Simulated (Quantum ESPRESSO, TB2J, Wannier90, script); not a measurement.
# TB2J couplings of NaVSe2 against self-consistent energies, part 2 of 2

Aim: exchange couplings of NaVSe2 from a Wannier model, and a test of them on the energies of other orders.

Quantum ESPRESSO, Wannier90 and TB2J; PBE, plane waves, collinear spins.

So far. Step 2 (The magnetic state): The run ends ferromagnetic, in the typed pattern.

## Step 7: Couplings by TB2J, mesh 7×7×7

TB2J builds Green's functions from the two spin models and rotates the on-site exchange splitting of each magnetic atom.

Command:

```bash
OMP_NUM_THREADS=1 wann2J.py --posfile POSCAR --efermi 9.0824 --kmesh 7 7 7 --elements V --prefix_up w_up --prefix_down w_dn --emin -15.0 --nz 60 --rcut 8 --np 1 --output_path TB2J_results > tb2j.out
```

Numbers of over 12 decimals in the logs are rounded to 6 here.

The program printed:

```text
TB2J version 0.9.22
Copyright (C) 2018-2026  TB2J group.
This software is distributed with the 2-Clause BSD License, without any warranty. For more details, see the LICENSE file delivered with this software.
Reading atomic structure from file ./POSCAR.
Reading Wannier90 hamiltonian: spin up.
Reading Wannier90 hamiltonian: spin down.
Starting to calculate exchange.
Using CPU for calculation.
starting to prepare eigenvalues and eigenvectors for 343 k-points...
Finished preparing eigenvalues and eigenvectors.
starting to prepare eigenvalues and eigenvectors for 343 k-points...
Finished preparing eigenvalues and eigenvectors.
A gap is found at -14.493042, set emin to it.
Green's function Calculation started.
All calculation finished. The results are in TB2J_results directory.
```

The job ended (1 MPI rank of Intel Xeon 6975P-C (Granite Rapids), shared host).

The first shells (meV; mean, least and largest); the sums below use all pairs:

```csv
pair,distance (Å),pairs,mean,least,largest
V-V,3.763,6,4.23,4.08,4.31
V-V,6.518,6,1.22,0.763,1.44
V-V,7.111,6,0.360,0.354,0.363
```

## Step 8: Order with parallel moments +

Each order is converged on its own, with no rigid moments, to test what the couplings predict.

Input file order.in:

```
&control
  calculation = 'scf', prefix = 'w', outdir = './tmp', pseudo_dir = './pseudo'
/
&system
  ibrav = 0, nat = 4, ntyp = 3
  ecutwfc = 66
  occupations = 'smearing', smearing = 'fd', degauss = 0.003675
  nspin = 2
  starting_magnetization(2) = 0.231
/
&electrons
  conv_thr = 1e-07, mixing_beta = 0.25, mixing_mode = 'local-TF', electron_maxstep = 100
/
CELL_PARAMETERS angstrom
 1.88152728 1.08630028 6.77054485
 -1.88152728 1.08630028 6.77054485
 0.00000000 -2.17260057 6.77054485
ATOMIC_SPECIES
 Na 1.0 Na.upf
 V 1.0 V.upf
 Se 1.0 Se.upf
ATOMIC_POSITIONS crystal
 Na 0.50000000 0.50000000 0.50000000
 V 0.00000000 0.00000000 0.00000000
 Se 0.26388690 0.26388690 0.26388690
 Se 0.73611310 0.73611310 0.73611310
K_POINTS automatic
 9 9 9 0 0 0
```

Command:

```bash
OMP_NUM_THREADS=1 mpirun -n 4 pw.x -nk 4 -in order.in > order.out
```

The program printed:

```text
[excerpt: banner, timings and solver notes left out]
[banner, memory and clock lines left out]
     bravais-lattice index     =            0
     lattice parameter (alat)  =      13.4371  a.u.
     unit-cell volume          =     560.3145 (a.u.)^3
     number of atoms/cell      =            4
     number of atomic types    =            3
     number of electrons       =        54.00
[...]
xc contribution           =    -133.66064447 Ry
     ewald contribution        =    -392.22364682 Ry
     total magnetization       =     2.00 Bohr mag/cell
     absolute magnetization    =     2.47 Bohr mag/cell
     convergence has been achieved in  11 iterations
     XML data file, charge density, pseudopotentials, collected wavefunctions
                                        0.00s GPU  (    1892 calls)
                                        0.00s GPU  (    1892 calls)
[key lines of the parts left out:]
!    total energy              =    -724.19716985 Ry
the Fermi energy is     9.0809 ev
```

It took 3.3 min on 4 MPI ranks.

The typed signs were kept, and the largest moment is 1.90 μB.

## Step 9: Order antiferro q=(0,0,1/2) +−

The next order is run with the same settings on a mesh of roughly like spacing.

Input file order.in:

```
&control
  calculation = 'scf', prefix = 'w', outdir = './tmp', pseudo_dir = './pseudo'
/
&system
  ibrav = 0, nat = 8, ntyp = 4
  ecutwfc = 66
  occupations = 'smearing', smearing = 'fd', degauss = 0.003675
  nspin = 2
  starting_magnetization(2) = 0.231
  starting_magnetization(3) = -0.231
/
&electrons
  conv_thr = 1e-07, mixing_beta = 0.25, mixing_mode = 'local-TF', electron_maxstep = 100
/
CELL_PARAMETERS angstrom
 1.88152728 1.08630028 6.77054485
 -1.88152728 1.08630028 6.77054485
 0.00000000 -4.34520114 13.54108969
ATOMIC_SPECIES
 Na 1.0 Na.upf
 V1 1.0 V.upf
 V2 1.0 V.upf
 Se 1.0 Se.upf
ATOMIC_POSITIONS crystal
 Na 0.50000000 0.50000000 0.25000000
 Na 0.50000000 0.50000000 0.75000000
 V1 0.00000000 0.00000000 0.00000000
 V2 0.00000000 0.00000000 0.50000000
 Se 0.26388690 0.26388690 0.13194345
 Se 0.26388690 0.26388690 0.63194345
 Se 0.73611310 0.73611310 0.36805655
 Se 0.73611310 0.73611310 0.86805655
K_POINTS automatic
 9 9 5 0 0 0
```

The program printed:

```text
[excerpt: banner, timings and solver notes left out]
[banner, memory and clock lines left out]
     bravais-lattice index     =            0
     lattice parameter (alat)  =      13.4371  a.u.
     unit-cell volume          =    1120.6291 (a.u.)^3
     number of atoms/cell      =            8
     number of atomic types    =            4
     number of electrons       =       108.00
[...]
xc contribution           =    -267.28923775 Ry
     ewald contribution        =    -784.44729371 Ry
     total magnetization       =     0.00 Bohr mag/cell
     absolute magnetization    =     4.39 Bohr mag/cell
     convergence has been achieved in  14 iterations
     XML data file, charge density, pseudopotentials, collected wavefunctions
                                        0.00s GPU  (    3549 calls)
                                        0.00s GPU  (    3549 calls)
[key lines of the parts left out:]
!    total energy              =   -1448.38785472 Ry
the Fermi energy is     8.9982 ev
```

Elapsed: 24 min, on 4 MPI ranks; 1.6 h of CPU time.

The typed signs were kept, and the largest moment is 1.78 μB.

## Step 10: The test

With E = −Σ J e·e over ordered pairs, the couplings give each order's energy by summing J times the product of the signs. Wavevectors q are fractions of the reciprocal vectors of the primitive cell. Both columns are counted from the first order, in meV a magnetic atom.

```csv
order,largest moment (μB),self-consistent,from the couplings
ferro +,1.90,0.0,0.0
"antiferro q=(0,0,1/2) +−",1.78,44.1,47.4
```

## Step 11: Summary of results

* energy of antiferro q=(0,0,1/2) +− above the first order: 44.1 meV self-consistent, 47.4 meV from the couplings

**Reading.** For antiferro q=(0,0,1/2) +− the couplings predict 47.4 meV and the self-consistent runs give 44.1 meV, a ratio of 1.07. Of the orders run, ferro + lies lowest. The couplings were taken on one mesh alone. Bonds that symmetry makes equal differ by up to 18 % of the largest coupling, so the Wannier model or TB2J's handling of it breaks the symmetry, and the couplings are unreliable; the predicted energies can change with the choice among symmetry-equal directions of an order. The couplings reach to 7.5 Å, describe small rotations about one state, and rest on the on-site splitting alone; TB2J also has known faults with misplaced Wannier centres. Other orders than these were not tried. The cell comes from a database of computed structures and need not be a phase that has been made.

[Logs and program files are shortened in this print: banners, set-up blocks, solver, clock and traceback lines can be left out without a mark of their own.]

[Logs are printed without paths, hosts, clocks, repeated set-up lines and the standing remarks that a program may print on its own settings, such as how far it seeks lower states.]

[Hosts, paths, dates, database ids (printed as entryN), source tags and the programs' standing remarks are cut or masked in the printed files.]

[Where a cell is said to come from a database of computed structures, the database is the Materials Project.]

[Lattice constants of own cells that a recipe calls measured were typed without a cited source.]

[This study's Quantum ESPRESSO runs used version 7.5.]
